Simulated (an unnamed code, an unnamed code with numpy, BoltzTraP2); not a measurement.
# What limits the mobility in CaC2

Wanted: Fröhlich constants, polaron energies and a first estimate of mobilities in CaC2. The cell was relaxed beforehand at this level; its volume lies 3.5 % under that of the starting entry.

Program: the unnamed code. Level of theory: DFT PBEsol, scalar-relativistic, plane waves, PAW. Results are calculated unless marked as measured.

This is a report of a sequence of runs, with most program output left out.

### 1. Set-up

It takes space group I4/mmm (No. 139, tetragonal). The conventional cell has a = 3.820 Å, b = 3.820 Å, c = 6.338 Å, α = 90.00°, β = 90.00°, γ = 90.00°. Nearest to Ca lie 10 C at 2.54 to 2.77 Å. Nearest to C lie 1 C at 1.26 Å and 5 Ca at 2.54 to 2.77 Å. Farther neighbours are not listed.

As a file:

```cif
data_structure
_symmetry_space_group_name_H-M 'I4/mmm'
_symmetry_Int_Tables_number 139
_cell_length_a 3.8200
_cell_length_b 3.8200
_cell_length_c 6.3383
_cell_angle_alpha 90.000
_cell_angle_beta 90.000
_cell_angle_gamma 90.000
_cell_volume 92.49
loop_
_atom_site_label
_atom_site_type_symbol
_atom_site_symmetry_multiplicity
_atom_site_Wyckoff_symbol
_atom_site_fract_x
_atom_site_fract_y
_atom_site_fract_z
_atom_site_occupancy
Ca1 Ca 2 a 0.00000 0.00000 0.00000 1
C1 C 4 e 0.50000 0.50000 0.09937 1
```

### 2. Tighter thresholds

The runs that follow take small differences, which need a base closer to rest than an ordinary relaxation gives.

input.yaml

```yaml
crystal:
  lattice:
    - [-1.9100023133, 1.9100023133, 3.1691554459]
    - [1.9100023133, -1.9100023133, 3.1691554459]
    - [1.9100023133, 1.9100023133, -3.1691554459]
  atoms:
    - { symbol: Ca, position: [0.0, 0.0, 0.0] }
    - { symbol: C, position: [0.5993662605, 0.5993662605, 0.0] }
    - { symbol: C, position: [0.4006337395, 0.4006337395, 0.0] }
kpoints:
  mp_grid: { grid: [10, 10, 10] }
hamiltonian:
  xc: pbesol
scf:
  occupations: { method: fixed }
output:
  forces: true
  stress: true
  eigenvalues: true
relax:
  adjacent_minimum: "off"
  f_tol: 0.001
  max_steps: 60
  cell: { stress_tol: 0.01 }
```

Run with:

```bash
$ dft run input.yaml --threads 2 --pin off --max-ram 5120MiB --backend cpu --events-out ev --progress --plain --runs-dir out
```

It took 3.3 s on 2 threads of Arm Neoverse V2, shared host; peak memory 0.35 GiB.

Little changed from the start: no atom moved by 0.005 Å and no cell edge by 0.1 %.

This step gave:

- free energy: -2286.8902 eV
- pressure: -0.003476 GPa
- energy per atom: -762.2967 eV
- volume per atom: 15.42 Å³
- VBM k: 0.4, 0.4, -0.4
- CBM k: 0, 0, -0.5
- gap on the ground-state mesh: 1.054 eV
- direct gap on the ground-state mesh: 2.170 eV

### 3. Effective masses

The curvature is taken from levels at small steps around each extremum, in 13 directions and at two step lengths.

input.yaml, the sections that differ from step 2:

```yaml
scf:
  occupations: { method: gaussian, width: 0.01 }
  n_extra_bands: 9
output:
  eigenvalues: true
  eigenstates:
    kpoints:
      - [0.0, 0.0, -0.5]
      - [-0.00243189, 0.00243189, -0.49756811]
      - [0.00243189, -0.00243189, -0.49756811]
      - [0.004035094, 0.004035094, -0.504035094]
      - [0.0, 0.0, -0.496560788]
      - [-0.003439212, 0.003439212, -0.5]
      - [0.001133636, 0.004572849, -0.501133636]
      - [-0.004572849, -0.001133636, -0.495427151]
      [... 151 more points cut here ...]
checkpoint:
  read: start.run
  write: ck
  compress: false
  write_wavefunctions: false
  write_every: 100000
# crystal, kpoints, hamiltonian: as in step 2
# relax: removed
```

Elapsed: 3.3 s, on 2 threads; peak memory 0.34 GiB.

This step gave:

| Property | Result |
| --- | --- |
| gap | 1.054 eV |
| least direct gap at the extrema | 2.170 eV |

Principal masses from central differences at 0.008 and 0.03 1/Å; none where several bands meet, where no mass tensor could be fitted or where the gap at the point is too small for a parabola. Band extrema:

```csv
band,point,k1,k2,k3,valleys in the zone,degeneracy,E - E_VBM (eV),direct gap there (eV),m1 (m_e),m2 (m_e),m3 (m_e),DOS mass of one valley (m_e),conductivity mass (m_e),non-parabolicity (1/eV)
conduction,X,0,0,-0.5,2,1,1.054,2.17,0.307,0.331,1.42,0.525,0.43,-
valence,Γ-M 0.81,0.4052,0.4052,-0.4052,2,1,0,3.232,2.29,2.29,2.81,2.45,2.44,-
valence,P,0.25,0.25,0.25,2,1,-0.4047,3.597,0.615,2.87,2.87,1.72,1.29,-
```

The refined gap is 1.054 eV, within a few meV of the value on the ground-state mesh.

### 4. Deformation potentials

Levels of different cells share no zero. Differences between bands need none; single edges are taken against the potential at the nuclei and a deep semicore band.

This step: DFT PBEsol, scalar-relativistic, plane waves, PAW (unnamed code with numpy post-processing).

Numbers from this step:

| Property | Result |
| --- | --- |
| modulus for uniform scaling (Voigt) | 65.1 GPa |
| conduction volume potential | 7.985 eV, from the deepest semicore band |
| valence volume potential | 4.293 eV, from the deepest semicore band |
| longitudinal constants | 103.9, 103.9, 246.6 GPa, along x, y and z of the run's Cartesian frame, ions relaxed |
| effective acoustic potentials | 8.72, 6.74 eV, electrons and holes, as the scattering model takes them: the volume part, with a shear part where a uniaxial potential or b and d were obtained; below cubic symmetry the r.m.s. over the strain directions that were run, each counted once |
| bulk modulus | 58.6 GPa |
| volume deformation potential of the gap | 3.692 eV, dE_gap/dlnV |
| pressure coefficient of the gap | -74.1 meV/GPa |

Central differences at +-0.005; hydro per unit volume strain; mean over a degenerate set; potential at the nuclei: smooth potential under a Gaussian of 0.2 Å, mean over atoms; neither reference gives absolute potentials. Deformation, by row:

```csv
strain,band,point,kx (Å⁻¹),ky (Å⁻¹),kz (Å⁻¹),"dE/d(strain), from the electrostatic potential at the nuclei (eV)",the same from the deepest semicore band (eV),lowest branch less the mean (eV),highest branch less the mean (eV)
hydro,conduction,X,0.822,-0.822,0,5.469,7.985,-,-
hydro,valence,Γ-M 0.81,0,0,-0.803,1.777,4.293,-,-
xx,conduction,X,0.822,-0.822,0,4.596,6.877,-,-
xx,valence,Γ-M 0.81,0,0,-0.803,-0.532,1.749,-,-
zz,conduction,X,0.822,-0.822,0,7.204,10.23,-,-
zz,valence,Γ-M 0.81,0,0,-0.803,6.341,9.368,-,-
```

One per cent more volume, by uniform scaling, moves the gap of 1.05 eV by +37 meV.

### 5. Linear response at Γ

The response to fields and displacements at Γ gives ε∞, the Born charges and the optical modes.

This step: DFT PBEsol, scalar-relativistic, plane waves, PAW (unnamed code).

input.yaml, the sections that differ from step 3:

```yaml
scf:
  occupations: { method: fixed }
output:
  eigenvalues: true
phonons:
  method: dfpt
  dielectric: true
  rigid_motions: translations
# crystal, kpoints, hamiltonian: as in step 3
# checkpoint: removed
```

Wall time 63 s (2 threads); peak memory 0.86 GiB.

Numbers from this step:

* point group: 4/mmm

ε∞:

```
3.80 0.00 0.00
0.00 3.80 0.00
0.00 0.00 4.97
```

ε₀ (ions relaxed, fixed cell):

```
11.11  0.00  0.00
 0.00 11.11  0.00
 0.00  0.00  7.89
```

Born charge (rows field, columns displacement) (e), principal values of the symmetric part by kind of site:

```csv
atom,atoms with these values,low,middle,high,mean
Ca1,1,2.03,2.37,2.37,2.25
C2,2,-1.18,-1.18,-1.01,-1.13
```

In full for Ca1:

```
2.37 0.00 0.00
0.00 2.37 0.00
0.00 0.00 2.03
```

Transverse modes. Lines of the infrared spectrum (strongest = 100):

```csv
position (cm⁻¹),label,"IR intensity ((D/A)^2/amu), degenerate modes summed, relative"
233,Eu,100
304,Eg,0.0
316,A2u,37
1863,A1g,0.0
```

No LO-TO term; unit eigenvectors of the mass-weighted matrix. Modes at Γ, with each element's share of the kinetic energy:

```csv
mode,frequency (cm⁻¹),symmetry,Ca %,C %
1,0.0,-,63,37
2,0.0,-,63,37
3,0.0,-,63,37
4,233.0,Eu,37,63
5,233.0,Eu,37,63
6,304.5,Eg,0,100
7,304.5,Eg,0,100
8,316.0,A2u,37,63
9,1862.8,A1g,0,100
```

Displacements in mode 5 (233.0 cm⁻¹), the largest set to 1:
```
Ca1  0.00  0.60  0.00
C2   0.00 -1.00  0.00
C3   0.00 -1.00  0.00
```

Displacements in mode 8 (316.0 cm⁻¹), the largest set to 1:
```
Ca1  0.00  0.00  0.60
C2   0.00  0.00 -1.00
C3   0.00  0.00 -1.00
```

The ions raise the dielectric constant from 4.19 to 10.0, as means over the axes. At Γ itself the modes leave out the LO-TO term; with it the longitudinal polar modes lie above their transverse partners.

### 6. Polaron and mobility models

The masses and dielectric data now enter closed formulas: Feynman's polaron for polar coupling, and, with the potentials and the stiffness, relaxation times for acoustic, polar and impurity scattering.

This step: DFT PBEsol, scalar-relativistic, plane waves, PAW (unnamed code with numpy post-processing).

This step gave:

- electron hydrogenic level: 58 meV, effective-mass donor or acceptor, conductivity mass and static constant
- electron bohr radius: 12.4 Å

Parabolic valleys; elastic rates added, polar scattering with in-scattering (Rode's ladder). Electrons at 300 K, model:

```csv
n = N_ionised (cm^-3),mobility (cm²/Vs),|S| (uV/K),conductivity (S/cm),power factor (uW/cm K²)
1.00e15,77.8,1014,0.0125,0.0128
1.00e16,77.1,817,0.124,0.0824
1.00e17,73.3,621,1.17,0.453
1.00e18,61.4,431,9.84,1.83
1.00e19,47,246,75.4,4.55
1.00e20,38.4,99,615,6.03
```

Isotropic Froehlich model, one effective LO mode; binding, v, w, mass and radius near 0 K, while the mobility takes v and w at 300 K. Polarons, by row:

```csv
carrier,Froehlich alpha,alpha hw (meV),Feynman binding energy (meV),v,w,model mass v²/w² (band masses),radius (Å),Hellwarth mobility at 300 K (cm²/Vs)
electron,1.67,82.6,84.9,3.15,2.72,1.34,23.5,39.3
hole,3.62,179,190,3.53,2.39,2.18,7.02,1.92
```

300 K, model. Table of mobility, electron, mobility by carriers:

```csv
carriers (cm^-3),"mobility, electron, mobility (cm²/Vs)"
1.0e15,77.8
1.0e16,77.1
1.0e17,73.3
1.0e18,61.4
1.0e19,47
1.0e20,38.4
```

Models at n = N_ionised = 1e16 cm^-3; no intervalley or optical deformation scattering. The electron mobility by temperature; values in cm²/Vs:

```csv
temperature (K),Hellwarth polaron,acoustic,polar optical,impurity,total
100,822,3870,5910,9920,1500
150,170,2100,810,15900,508
200,80.3,1370,277,22500,216
300,39.3,744,88.4,37000,77.1
400,27.8,483,49.5,53100,44.4
500,22.6,346,35.4,70400,31.9
700,17.6,209,24.7,1.1e5,21.8
```

Models at n = N_ionised = 1e16 cm^-3; no intervalley or optical deformation scattering. The hole mobility, Hellwarth polaron by temperature:

```csv
temperature (K),"hole mobility, Hellwarth polaron (cm²/Vs)"
100,40.1
150,8.2
200,3.86
300,1.92
400,1.4
500,1.18
700,0.975
```

Formulas: α = (e²/4πε₀ħ)(1/ε∞ − 1/ε₀)√(m/2ħω) with the density-of-states mass of one valley; Feynman's variational v and w at temperature (Ōsaka), with Hellwarth's mobility on the conductivity mass; acoustic rate ∝ D² kT g(E)/C; Brooks–Herring impurities; elastic rates added at each energy, and the polar term solved with its in-scattering on Rode's ladder of energies E ± ħω; hydrogenic level 13.6 eV · m/ε₀² on the conductivity mass. The relaxation-time rows were computed again from the same inputs, since a first pass had left out the in-scattering and read low.

The models took:

| Item | Value |
| --- | --- |
| masses from | DFT PBEsol, scalar-relativistic, plane waves, PAW  |
| coupling from | DFT PBEsol, scalar-relativistic, plane waves, PAW  |
| ε∞ | 4.188  |
| ε static | 10.04  |
| LO energy | 49.4 meV, effective (Hellwarth-Biaggio B) |
| longitudinal modulus | 151.5 GPa |
| potential reference | deepest semicore band  |
| electron DOS mass | 0.525 m_e, one valley and band |
| electron conductivity mass | 0.43 m_e |
| electron valleys or bands | 2  |
| electron deformation potential | 8.72 eV (0.5 at least) |
| hole DOS mass | 2.45 m_e, one valley and band |
| hole conductivity mass | 2.44 m_e |
| hole valleys or bands | 2  |

### 7. Outcome

```json
{
 "electron polaron": "α = 1.67, binding 84.9 meV, Hellwarth mobility (polar modes) 39.3 cm²/Vs at 300 K",
 "hole polaron": "α = 3.62, binding 190 meV, Hellwarth mobility (polar modes) 1.92 cm²/Vs at 300 K",
 "electron mobility, model, 300 K, 1e17 cm⁻³": "73.3 cm²/Vs",
 "electron hydrogenic level": "58 meV, effective-mass donor or acceptor, conductivity mass and static constant",
 "electron bohr radius": "12.4 Å"
}
```

In words: The relaxation-time mobilities include in-scattering, computed again from the inputs after a first pass without it. Both carriers couple with intermediate strength, and form large polarons of raised mass. No relaxation-time mobility is given for the hole: its polar coupling is too strong for a scattering picture. The continuum model cannot tell whether a carrier traps itself on a few atoms, as holes do in many halides and oxides. Two models stand side by side: the polaron model dresses the carrier and counts polar modes alone, while the relaxation-time model keeps the bare mass and adds acoustic and impurity scattering, so their mobilities need not agree. Hellwarth's formula also reads low where kT is well under the phonon energy, by about 3kT/2ħω. For electrons at 300 K and 1e16 cm⁻³ the polar optical scattering limits the model's mobility. The pressure coefficient in the table follows from the strain along each axis, since pressure strains this cell unevenly. The masses differ strongly by direction, which one averaged mobility hides. These are closed-form models on parabolic, isotropic bands, good for trends. They leave out intervalley, optical deformation and piezoelectric scattering, so where polar coupling is weak the mobilities can be several times too high, for holes up to ten times. Semilocal functionals usually give gaps that are too small, and light masses that are too light along with them. Below cubic symmetry pressure strains the axes unequally, so the pressure coefficient is built from the potentials along the axes and differs from −a/B.

[Launcher and loader lines and one remark on files are left out of these logs.]

[Logs are printed without paths, hosts, clocks, repeated set-up lines and the standing remarks that a program may print on its own settings, such as how far it seeks lower states.]

[Hosts, paths, dates, database ids (printed as entryN), source tags and the programs' standing remarks are cut or masked in the printed files.]
